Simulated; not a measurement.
## The substitutional impurity Ga_Zn in ZnO (P6_3mc) at charge +1

How does the lattice of ZnO (P6_3mc) respond to Ga_Zn at charge +1, and which states lie at the filling edge? The model is a cell of 72 host atoms with 1 Zn taken out and 1 Ga put in.

Main program and level: unnamed code; plane-wave PAW DFT, r2SCAN; relaxation and single points of a defect supercell at fixed charge in a uniform background.

## 1. The structure

The cell holds 72 atoms: 35 Zn, 36 O and 1 Ga. Its edges and angles: a = 9.705 Å, b = 9.705 Å, c = 10.424 Å, α = 90.0°, β = 90.0°, γ = 120.0°. It derives from ZnO (space group P6_3mc). Nearest the centre at fractional (0.444, 0.556, 0.500): Ga38 at 0.00 Å, O11 at 1.97 Å, O43 at 1.97 Å, O35 at 1.97 Å, O40 at 1.98 Å, Zn9 at 3.21 Å, Zn41 at 3.21 Å, Zn13 at 3.21 Å. The cell carries charge +1.

The host's dielectric constants go in as inputs: (5.30, 5.30, 5.34) for the electrons alone, (10.07, 10.07, 10.93) with the ions, from a response run on this crystal (DFPT, PBEsol) at that run's own cell.

The cell's shortest repeat is 9.7 Å.

## 2. Geometry, r2SCAN

Each atom starts 0.05 Å or so off its site in a random direction: a symmetric start keeps its symmetry, and would miss off-centre moves and Jahn–Teller distortions. Forces are taken at one point at (¼, ¼, ¼). The cell holds 1 electron fewer than the neutral one, with a uniform background that keeps it neutral on the whole.

The input, qp1.relax/input.yaml:

```yaml
crystal:
  lattice:
    - [9.70468648, 0.0, 0.0]
    - [-4.85234324, 8.40450503, 0.0]
    - [0.0, 0.0, 10.424417]
  atoms:
    - { symbol: Zn, position: [0.22222222, 0.11111111, 0.25020876] }
    - { symbol: Zn, position: [0.11111111, 0.22222222, 0.00020876] }
    - { symbol: O, position: [0.22222222, 0.11111111, 0.43994624] }
    - { symbol: O, position: [0.11111111, 0.22222222, 0.18994624] }
    - { symbol: Zn, position: [0.22222222, 0.11111111, 0.75020876] }
    - { symbol: Zn, position: [0.11111111, 0.22222222, 0.50020876] }
    - { symbol: O, position: [0.22222222, 0.11111111, 0.93994624] }
    - { symbol: O, position: [0.11111111, 0.22222222, 0.68994624] }
    - { symbol: Zn, position: [0.22222222, 0.44444444, 0.25020876] }
    - { symbol: Zn, position: [0.11111111, 0.55555556, 0.00020876] }
    - { symbol: O, position: [0.22222222, 0.44444444, 0.43994624] }
    - { symbol: O, position: [0.11111111, 0.55555556, 0.18994624] }
    - { symbol: Zn, position: [0.22222222, 0.44444444, 0.75020876] }
    - { symbol: Zn, position: [0.11111111, 0.55555556, 0.50020876] }
    - { symbol: O, position: [0.22222222, 0.44444444, 0.93994624] }
    - { symbol: O, position: [0.11111111, 0.55555556, 0.68994624] }
    - { symbol: Zn, position: [0.22222222, 0.77777778, 0.25020876] }
    - { symbol: Zn, position: [0.11111111, 0.88888889, 0.00020876] }
    - { symbol: O, position: [0.22222222, 0.77777778, 0.43994624] }
    - { symbol: O, position: [0.11111111, 0.88888889, 0.18994624] }
    - { symbol: Zn, position: [0.22222222, 0.77777778, 0.75020876] }
    - { symbol: Zn, position: [0.11111111, 0.88888889, 0.50020876] }
    - { symbol: O, position: [0.22222222, 0.77777778, 0.93994624] }
    - { symbol: O, position: [0.11111111, 0.88888889, 0.68994624] }
    - { symbol: Zn, position: [0.55555556, 0.11111111, 0.25020876] }
    - { symbol: Zn, position: [0.44444444, 0.22222222, 0.00020876] }
    - { symbol: O, position: [0.55555556, 0.11111111, 0.43994624] }
    - { symbol: O, position: [0.44444444, 0.22222222, 0.18994624] }
    - { symbol: Zn, position: [0.55555556, 0.11111111, 0.75020876] }
    - { symbol: Zn, position: [0.44444444, 0.22222222, 0.50020876] }
    - { symbol: O, position: [0.55555556, 0.11111111, 0.93994624] }
    - { symbol: O, position: [0.44444444, 0.22222222, 0.68994624] }
    - { symbol: Zn, position: [0.55555556, 0.44444444, 0.25020876] }
    - { symbol: Zn, position: [0.44444444, 0.55555556, 0.00020876] }
    - { symbol: O, position: [0.55555556, 0.44444444, 0.43994624] }
    - { symbol: O, position: [0.44444444, 0.55555556, 0.18994624] }
    - { symbol: Zn, position: [0.55555556, 0.44444444, 0.75020876] }
    - { symbol: Ga, position: [0.44444444, 0.55555556, 0.50020876] }
    - { symbol: O, position: [0.55555556, 0.44444444, 0.93994624] }
    - { symbol: O, position: [0.44444444, 0.55555556, 0.68994624] }
    - { symbol: Zn, position: [0.55555556, 0.77777778, 0.25020876] }
    - { symbol: Zn, position: [0.44444444, 0.88888889, 0.00020876] }
    - { symbol: O, position: [0.55555556, 0.77777778, 0.43994624] }
    - { symbol: O, position: [0.44444444, 0.88888889, 0.18994624] }
    - { symbol: Zn, position: [0.55555556, 0.77777778, 0.75020876] }
    - { symbol: Zn, position: [0.44444444, 0.88888889, 0.50020876] }
    - { symbol: O, position: [0.55555556, 0.77777778, 0.93994624] }
    - { symbol: O, position: [0.44444444, 0.88888889, 0.68994624] }
    - { symbol: Zn, position: [0.88888889, 0.11111111, 0.25020876] }
    - { symbol: Zn, position: [0.77777778, 0.22222222, 0.00020876] }
    - { symbol: O, position: [0.88888889, 0.11111111, 0.43994624] }
    - { symbol: O, position: [0.77777778, 0.22222222, 0.18994624] }
    - { symbol: Zn, position: [0.88888889, 0.11111111, 0.75020876] }
    - { symbol: Zn, position: [0.77777778, 0.22222222, 0.50020876] }
    - { symbol: O, position: [0.88888889, 0.11111111, 0.93994624] }
    - { symbol: O, position: [0.77777778, 0.22222222, 0.68994624] }
    - { symbol: Zn, position: [0.88888889, 0.44444444, 0.25020876] }
    - { symbol: Zn, position: [0.77777778, 0.55555556, 0.00020876] }
    - { symbol: O, position: [0.88888889, 0.44444444, 0.43994624] }
    - { symbol: O, position: [0.77777778, 0.55555556, 0.18994624] }
    - { symbol: Zn, position: [0.88888889, 0.44444444, 0.75020876] }
    - { symbol: Zn, position: [0.77777778, 0.55555556, 0.50020876] }
    - { symbol: O, position: [0.88888889, 0.44444444, 0.93994624] }
    - { symbol: O, position: [0.77777778, 0.55555556, 0.68994624] }
    - { symbol: Zn, position: [0.88888889, 0.77777778, 0.25020876] }
    - { symbol: Zn, position: [0.77777778, 0.88888889, 0.00020876] }
    - { symbol: O, position: [0.88888889, 0.77777778, 0.43994624] }
    - { symbol: O, position: [0.77777778, 0.88888889, 0.18994624] }
    - { symbol: Zn, position: [0.88888889, 0.77777778, 0.75020876] }
    - { symbol: Zn, position: [0.77777778, 0.88888889, 0.50020876] }
    - { symbol: O, position: [0.88888889, 0.77777778, 0.93994624] }
    - { symbol: O, position: [0.77777778, 0.88888889, 0.68994624] }
  host:
    repeats: [3, 3, 2]
    atoms:
      - { symbol: Zn, position: [0.66666667, 0.33333333, 0.50041752] }
      - { symbol: Zn, position: [0.33333333, 0.66666667, 0.00041752] }
      - { symbol: O, position: [0.66666667, 0.33333333, 0.87989248] }
      - { symbol: O, position: [0.33333333, 0.66666667, 0.37989248] }
total_charge: 1
basis:
  ecutwfc: 500
  xc_grid: 2
hamiltonian:
  xc: r2scan
  pseudopotentials: { kind: paw, paw: { folder: soft_1 } }
kpoints:
  mp_grid: { grid: [1, 1, 1], shift: [0.25, 0.25, 0.25] }
scf:
  occupations: { method: fixed }
  max_iter: 80
output:
  forces: true
  charged_corrections:
    epsilon: [5.3, 5.3, 5.34]
    static_epsilon: [10.07, 10.07, 10.93]
    defect_position: [0.444444, 0.555556, 0.500209]
relax:
  f_tol: 0.02
  max_steps: 80
  random_displacement: { amplitude: 0.05, seed: 9673 }
checkpoint:
  write: "../qp1.relax.run"
  compress: false
  write_wavefunctions: true
  write_every: 100000
```

Launch:

```console
> dft run input.yaml --threads 4 --pin off --max-ram 15073MiB --backend cpu --events-out ev --progress --plain --runs-dir out
```

Numbers of over 12 decimals in the logs are rounded to 6 here.

What it wrote:

```text
[... repeated set-up lines and file paths are left out, and long positions are rounded to six places ...]
Engine: dft, aarch64-unknown-linux-gnu
Pseudopotentials: kind: paw
Pseudopotential: Zn, paw, valence charge 12, recommended cutoff 500 eV (meta_gga), soft_1/Zn.paw
Pseudopotential: O, paw, valence charge 6, recommended cutoff 500 eV (meta_gga), soft_1/O.paw
Pseudopotential: Ga, paw, valence charge 13, recommended cutoff 500 eV (meta_gga), soft_1/Ga.paw
Functional definition: r2SCAN
  parameter k0 = 0.174
  parameter k1 = 0.065
  parameter a1 = 4.9479
  exchange = r2scan_x(k0 = k0, k1 = k1, a1 = a1)
  correlation = r2scan_c
Crystal: 72 atoms, lattice volume = 850.248 Å³
Basis set: ecut = 500 eV, 21561 PW (Γ), exchange–correlation on 144×144×160 points (8 copies of the dense FFT grid, shifted against one another)
Bands: 396, of which v1, the nominal top of the filled ones, is band 324 counted from 1 (323 counted from 0)
Symmetry: 1 space group operations
k-points: 1
Non-local potential: Zn, projectors of the file, l = 0: 2, l = 1: 2, l = 2: 3, l = 3: 1
Non-local potential: O, projectors of the file, l = 0: 2, l = 1: 2, l = 2: 1
Non-local potential: Ga, projectors of the file, l = 0: 2, l = 1: 2, l = 2: 3, l = 3: 1
PAW form: soft (Blöchl's): semilocal exchange-correlation on the pseudo side does not see the compensation charge
PAW frozen core: Zn, regenerated for the run's functional (the file was generated under x = pbe(κ = 0.804, μ = 0.219515), c = pbe(β = 0.066725))
PAW frozen core: O, regenerated for the run's functional (the file was generated under x = pbe(κ = 0.804, μ = 0.219515), c = pbe(β = 0.066725))
PAW frozen core: Ga, regenerated for the run's functional (the file was generated under x = pbe(κ = 0.804, μ = 0.219515), c = pbe(β = 0.066725))
PAW one-centre angular grid: Zn, 590 points (default); XC on 160 Gauss nodes
PAW one-centre angular grid: O, 302 points (default); XC on 160 Gauss nodes
PAW one-centre angular grid: Ga, 590 points (default); XC on 160 Gauss nodes
Initial density: superposition of atomic densities (chi_scale 0.1, normalization cell, long waves kept (reshape's long-wave potential 0.07 eV rms))
Initial wavefunctions: pseudopotential atomic-orbital guess
Functional: x = r2scan, c = r2scan; τ floored in thin density (d = 2e-4 eV/Å³)
SCF iter   1: F=—  HF=-140711.875049 eV  |F-HF|=—  |Δ(HF+E_count)|=         —  Δρ=1.31e-1  dr2=7.74e1  dr2_τ=1.59e0  ethr=3.10e-3  ⟨swp⟩=4.0  Hψ=1443  notcnv=0  defer=69
preconditioner: auto → Resta (q_TF=auto, 2.608 Å⁻¹)  ε∞=5.6  [insulator: Δε(μ)=3.263 eV  Ē_g=15.067 eV  n_scr=242 (ndim 8)  ℏωp=32.4 eV  f_vac=0.000  ε∞_Penn≈5.6]
SCF iter   2: F=—  HF=-140691.417535 eV  |F-HF|=—  |Δ(HF+E_count)|=    2.05e1  Δρ=3.23e-2  dr2=7.57e0  dr2_τ=3.27e-1  ethr=3.10e-3  ⟨swp⟩=3.0  Hψ=728  notcnv=0  defer=70
SCF iter   3: F=—  HF=-140690.285213 eV  |F-HF|=—  |Δ(HF+E_count)|=    1.13e0  Δρ=2.20e-2  dr2=3.39e0  dr2_τ=7.13e-2  ethr=1.17e-3  ⟨swp⟩=2.0  Hψ=716  notcnv=0  defer=70
SCF iter   4: F=—  HF=-140690.247270 eV  |F-HF|=—  |Δ(HF+E_count)|=   3.79e-2  Δρ=8.87e-3  dr2=3.24e-1  dr2_τ=1.16e-2  ethr=5.24e-4  ⟨swp⟩=3.0  Hψ=615  notcnv=0  defer=70
SCF iter   5: F=—  HF=-140690.494335 eV  |F-HF|=—  |Δ(HF+E_count)|=   2.47e-1  Δρ=3.59e-3  dr2=9.52e-2  dr2_τ=4.58e-3  ethr=5.00e-5  ⟨swp⟩=2.0  Hψ=722  notcnv=0  defer=70
SCF iter   6: F=—  HF=-140690.466482 eV  |F-HF|=—  |Δ(HF+E_count)|=   2.79e-2  Δρ=1.65e-3  dr2=1.25e-2  dr2_τ=1.29e-4  ethr=1.47e-5  ⟨swp⟩=2.0  Hψ=654  notcnv=0  defer=70
SCF iter   7: F=—  HF=-140690.469617 eV  |F-HF|=—  |Δ(HF+E_count)|=   3.14e-3  Δρ=5.59e-4  dr2=1.70e-3  dr2_τ=8.76e-5  ethr=1.92e-6  ⟨swp⟩=2.0  Hψ=653  notcnv=0  defer=70
SCF iter   8: F=—  HF=-140690.470043 eV  |F-HF|=—  |Δ(HF+E_count)|=   4.26e-4  Δρ=2.17e-4  dr2=2.56e-4  dr2_τ=2.62e-5  ethr=2.63e-7  ⟨swp⟩=2.0  Hψ=652  notcnv=0  defer=68
SCF iter   9: F=—  HF=-140690.469925 eV  |F-HF|=—  |Δ(HF+E_count)|=   1.19e-4  Δρ=4.99e-5  dr2=1.77e-5  dr2_τ=6.61e-7  ethr=3.96e-8  ⟨swp⟩=2.0  Hψ=652  notcnv=0  defer=68
SCF iter  10: F=—  HF=-140690.469932 eV  |F-HF|=—  |Δ(HF+E_count)|=   7.29e-6  Δρ=4.51e-5  dr2=9.56e-6  dr2_τ=3.35e-7  ethr=1.54e-9  ⟨swp⟩=4.0  Hψ=1336  notcnv=0
SCF iter  11: F=-140690.469926 eV  HF=-140690.469927 eV  |F-HF|=1.31e-6  |Δ(HF+E_count)|=   4.93e-6  Δρ=2.01e-5  dr2=1.82e-6  dr2_τ=8.54e-8  ethr=1.47e-9  ⟨swp⟩=4.0  Hψ=1255  notcnv=0
SCF 1 converged in 11 iterations: F = -140690.469926 eV  dr2 = 1.82e-6
  greatest PAW one-centre occupation: 0.995 electrons in one spin orbital (limit 2), on the Ga atom at site 37 (counted from 0), in its partial waves of l = 2
relax step   1: F+E_penalty+E_count = -140690.46992570 eV  Δ(F+E_penalty+E_count) = +0.000e0 eV  max|allowed force component| = 2.037e0 eV/Å  Δτ_max = 0.0000 Å  (11 SCF iters, dr2 threshold 1.00e-5 eV, accepted)
[... the SCF cycles and remarks between the steps are left out from here to the last step ...]
relax step   2: F+E_penalty+E_count = -140691.43609859 eV  Δ(F+E_penalty+E_count) = -9.662e-1 eV  max|allowed force component| = 1.191e0 eV/Å  Δτ_max = 0.0721 Å  (6 SCF iters, dr2 threshold 1.00e-4 eV, accepted)
relax step   3: F+E_penalty+E_count = -140692.02265685 eV  Δ(F+E_penalty+E_count) = -5.866e-1 eV  max|allowed force component| = 1.469e-1 eV/Å  Δτ_max = 0.0640 Å  (7 SCF iters, dr2 threshold 8.86e-5 eV, accepted)
relax step   4: F+E_penalty+E_count = -140692.02726770 eV  Δ(F+E_penalty+E_count) = -4.611e-3 eV  max|allowed force component| = 2.521e-2 eV/Å  Δτ_max = 0.0154 Å  (6 SCF iters, dr2 threshold 1.35e-6 eV, accepted)
relax step   5: F+E_penalty+E_count = -140692.02686039 eV  Δ(F+E_penalty+E_count) = +4.073e-4 eV  max|allowed force component| = 1.032e-2 eV/Å  Δτ_max = 0.0062 Å  (7 SCF iters, rejected (line search))
SCF iter   1: F=—  HF=-140692.024249 eV  |F-HF|=—  |Δ(HF+E_count)|=         —  Δρ=8.60e-4  dr2=2.78e-3  dr2_τ=1.29e-2  ethr=4.33e-6  ⟨swp⟩=5.0  Hψ=898  notcnv=0  defer=70
SCF iter   2: F=—  HF=-140692.026755 eV  |F-HF|=—  |Δ(HF+E_count)|=   2.51e-3  Δρ=4.57e-4  dr2=6.56e-4  dr2_τ=1.68e-5  ethr=4.29e-7  ⟨swp⟩=2.0  Hψ=754  notcnv=0  defer=70
SCF iter   3: F=—  HF=-140692.026754 eV  |F-HF|=—  |Δ(HF+E_count)|=   1.46e-6  Δρ=7.12e-5  dr2=1.96e-5  dr2_τ=3.40e-6  ethr=1.01e-7  ⟨swp⟩=3.0  Hψ=532  notcnv=0  defer=68
SCF iter   4: F=—  HF=-140692.027442 eV  |F-HF|=—  |Δ(HF+E_count)|=   6.89e-4  Δρ=1.70e-5  dr2=1.62e-6  dr2_τ=1.38e-7  ethr=3.03e-9  ⟨swp⟩=2.0  Hψ=654  notcnv=0  defer=66
SCF iter   5: F=—  HF=-140692.027443 eV  |F-HF|=—  |Δ(HF+E_count)|=   6.01e-7  Δρ=9.60e-6  dr2=5.39e-7  dr2_τ=3.71e-8  ethr=2.50e-10  ⟨swp⟩=2.0  Hψ=654  notcnv=0  defer=66
SCF iter   6: F=-140692.027443 eV  HF=-140692.027443 eV  |F-HF|=3.99e-8  |Δ(HF+E_count)|=  9.31e-10  Δρ=3.67e-6  dr2=9.59e-8  dr2_τ=4.72e-9  ethr=1.54e-11  ⟨swp⟩=2.0  Hψ=1332  notcnv=0
SCF 6 converged in 6 iterations: F = -140692.027443 eV  dr2 = 9.59e-8
relax step   6: F+E_penalty+E_count = -140692.02744283 eV  Δ(F+E_penalty+E_count) = -1.751e-4 eV  max|allowed force component| = 1.142e-2 eV/Å  Δτ_max = 0.0031 Å  (6 SCF iters, accepted)
NSCF: frozen V_eff on 1 k-points
the band table was solved once a step of the walk had ended and its energy, with any forces and stress, was formed, with the checks that follow a solve (1544 applications of the Hamiltonian). They found nothing against the state; [...]
iter 1 solved again at ethr=1.46e-11 eV; its pass at ethr=3.10e-3 eV (dr2=9.49e-8 eV) is discarded
SCF iter   1: F=—  HF=-140692.027443 eV  |F-HF|=—  |Δ(HF+E_count)|=         —  Δρ=3.67e-6  dr2=9.58e-8  dr2_τ=4.73e-9  ethr=1.46e-11  ⟨swp⟩=1.0  Hψ=1101  notcnv=0
SCF iter   2: F=-140692.027443 eV  HF=-140692.027443 eV  |F-HF|=6.11e-9  |Δ(HF+E_count)|=   7.39e-9  Δρ=1.38e-6  dr2=1.92e-8  dr2_τ=1.66e-9  ethr=1.46e-11  ⟨swp⟩=3.0  Hψ=1048  notcnv=0
SCF 7 converged in 2 iterations: F = -140692.027443 eV  dr2 = 1.92e-8
NSCF: frozen V_eff on 1 k-points
the band table was solved once a step of the walk had ended and its energy, with any forces and stress, was formed, with the checks that follow a solve (1119 applications of the Hamiltonian). They found nothing against the state; [...]
SCF converged after 2 iterations
Free energy (F): -140692.027443 eV
Harris-Foulkes:  -140692.027443 eV  (|F-HF|=6.11e-9)
Internal energy: -140692.027443 eV  (E = F + TS)
E sigma→0 (E₀):  -140692.027443 eV
Fermi energy:    6.750591 eV
--- Per-component energies (eV) ---
  E_band       = 783.204442
  E_kinetic    = 11289.089762
  E_local      = -79424.024317  (includes V_loc(G=0)·N_el)
  E_nonlocal   = 30890.039050
  E_hartree    = 30319.150440
  E_xc         = -5022.020255
  E_vxc        = -5477.182822  (∫ρ·V_xc dr)
  E_paw        = -75097.925541  (= ΣΔE_a)
  E_vpaw       = -17455.600873  (= ΣTr[D̂ρ^β])
  E_aug_tail   = 0.011910  (compensation charges beyond the density's cutoff)
  E_vtau       = 322.574918  (kinetic-family band-sum trace: ∫τ·v_τ [+ j·A + Jᵃ·Aᵃ] dr)
  E_ewald      = -53638.153955
  E_core_change = -8.194536  (= ΣΔE_core)
  E_smearing   = -0.000000  (= −TS)
  E_closure    = 0.000000  (closes the sum)
  E_deformation_potential = 14.207622  (in the stress; not in F)
  Σ components = -140692.027443   (vs F -140692.027443, Δ=0.00e0)
--- Forces (eV/Å), atoms counted from 1 ---
  atom   1  Zn    -0.00016169     0.00099998     0.00058269
  atom   2  Zn    -0.00011361     0.00047918     0.00145392
  [... 6 atoms left out ...]
  atom   9  Zn     0.00160736     0.00036293     0.00258397
  [... 1 atom left out ...]
  atom  11  O     -0.00367489    -0.00216334    -0.00353549
  [... 1 atom left out ...]
  atom  13  Zn     0.00013538    -0.00052110     0.00088721
  [... 19 atoms left out ...]
  atom  33  Zn    -0.00140890     0.00072986     0.00272140
  [... 1 atom left out ...]
  atom  35  O      0.00388607    -0.00175952    -0.00288679
  [... 2 atoms left out ...]
  atom  38  Ga     0.00172761    -0.00126388    -0.00546030
  [... 1 atom left out ...]
  atom  40  O     -0.00039302    -0.00005402     0.01177216
  atom  41  Zn     0.00043039    -0.00169344     0.00245423
  [... 1 atom left out ...]
  atom  43  O      0.00024074     0.00472852    -0.00333088
  [... 1 atom left out ...]
  atom  45  Zn     0.00043309    -0.00010208     0.00125075
  [... 27 atoms left out ...]
  max |Σ_I F_I| component: 2.37e-2 eV/Å
--- Charged-cell corrections in eV (Makov–Payne, q = +1.000 e, ε = [10.070, 10.070, 10.930]) ---
  F (periodic)     = -140692.027443  (uncorrected; the corrections below are reported, never added to it)
  E_corr1          = +0.209311  (monopole, q²α_M/2ε̄L, of the cell on which ε is isotropic)
  F Makov-Payne    = -140691.818132  (F + E_corr1; no measured alignment; for a localised charge, not one spread in a band: unchecked)
  no potential alignment in this run, which stands beside a crystal: run the host's input off dft write-host-input, and read the two finished runs by dft place-levels (neither reads a slab, a wire or a sheet, whose cell leaves a vacuum)
--- Band table (eV) ---
  k-point 0: bands = ["-12.5508", "-12.2246", "-12.2046", "-12.1796", [... 388 left out ...] "17.6215", "17.7159", "17.7763", "17.8739"]
--- Relaxed structure (6 steps of the walk, 5 accepted, 0 SCFs on fresh bases) ---
  F+E_penalty+E_count = -140692.02744283 eV   max|allowed force component| = 1.142e-2 eV/Å
  atoms:
    - { symbol: Zn, position: [0.222365, 0.110544, 0.248769] }
    - { symbol: Zn, position: [0.111101, 0.222542, -0.000154] }
    [... 6 atoms left out ...]
    - { symbol: Zn, position: [0.222082, 0.444226, 0.247309] }
    [... 1 atom left out ...]
    - { symbol: O, position: [0.233797, 0.450611, 0.443027] }
    [... 1 atom left out ...]
    - { symbol: Zn, position: [0.219937, 0.443106, 0.750862] }
    [... 19 atoms left out ...]
    - { symbol: Zn, position: [0.556325, 0.444241, 0.247341] }
    [... 1 atom left out ...]
    - { symbol: O, position: [0.550036, 0.450530, 0.443009] }
    [... 2 atoms left out ...]
    - { symbol: Ga, position: [0.444617, 0.555982, 0.500028] }
    [... 1 atom left out ...]
    - { symbol: O, position: [0.444859, 0.555754, 0.679617] }
    - { symbol: Zn, position: [0.556326, 0.778470, 0.247309] }
    [... 1 atom left out ...]
    - { symbol: O, position: [0.549982, 0.766792, 0.443033] }
    [... 1 atom left out ...]
    - { symbol: Zn, position: [0.557497, 0.780648, 0.750884] }
    [... 27 atoms left out ...]
```

Wall time 3.1 min (4 threads of Arm Neoverse V2, shared host); peak memory 2.9 GiB; 12 min of CPU time.

Step by step:

| step | energy less that of the first step (eV) | largest force component (eV/Å) |
| --- | --- | --- |
| 1 | 0.0000 | 2.0369 |
| 2 | -0.9662 | 1.1906 |
| 3 | -1.5527 | 0.1469 |
| 4 | -1.5573 | 0.0252 |
| 5 | -1.5569 | 0.0103 |
| 6 | -1.5575 | 0.0114 |

Relaxation step 5 was tried and not accepted.

The atoms that moved most (Å, from the sites as typed, ahead of the random displacement, the mean shift of all atoms taken out):

| atom | dx | dy | dz | length |
| --- | --- | --- | --- | --- |
| O35 | -0.084 | 0.049 | 0.036 | 0.104 |
| O40 | 0.002 | -0.001 | -0.103 | 0.103 |
| O11 | 0.081 | 0.049 | 0.037 | 0.102 |
| O43 | -0.002 | -0.095 | 0.037 | 0.102 |
| Zn37 | 0.024 | -0.014 | 0.012 | 0.030 |
| Zn46 | -0.025 | 0.014 | 0.006 | 0.030 |
| Zn14 | -0.025 | 0.015 | 0.006 | 0.030 |
| Zn33 | 0.007 | -0.004 | -0.025 | 0.027 |

The largest force component ends at 0.0114 eV/Å, within the tolerance of 0.02 eV/Å. The energy fell by 1.56 eV, counted from the randomly displaced start.

Neighbours of Ga38 at the end:

| atom | distance (Å) |
| --- | --- |
| O43 | 1.869 |
| O11 | 1.869 |
| O35 | 1.869 |
| O40 | 1.872 |
| O36 | 3.216 |
| Zn13 | 3.225 |
| Zn45 | 3.225 |
| Zn41 | 3.231 |
| Zn9 | 3.231 |
| Zn37 | 3.231 |
| Zn33 | 3.235 |
| Zn62 | 3.256 |
| Zn30 | 3.256 |
| Zn70 | 3.257 |
| Zn6 | 3.257 |
| Zn46 | 3.258 |

(Part 1 of 2 ends here.)

[Logs are printed without paths, hosts, clocks, repeated set-up lines and the standing remarks that a program may print on its own settings, such as how far it seeks lower states.]

[Hosts, paths, dates, database ids (printed as entryN), source tags and the programs' standing remarks are cut or masked in the printed files.]

[A defect's name tells the site on which it was built; relaxed atoms can leave that site.]

[For some hosts the program warned that the k-mesh of the response run may be too coarse for force constants and the static dielectric constant; such warnings are not shown here.]
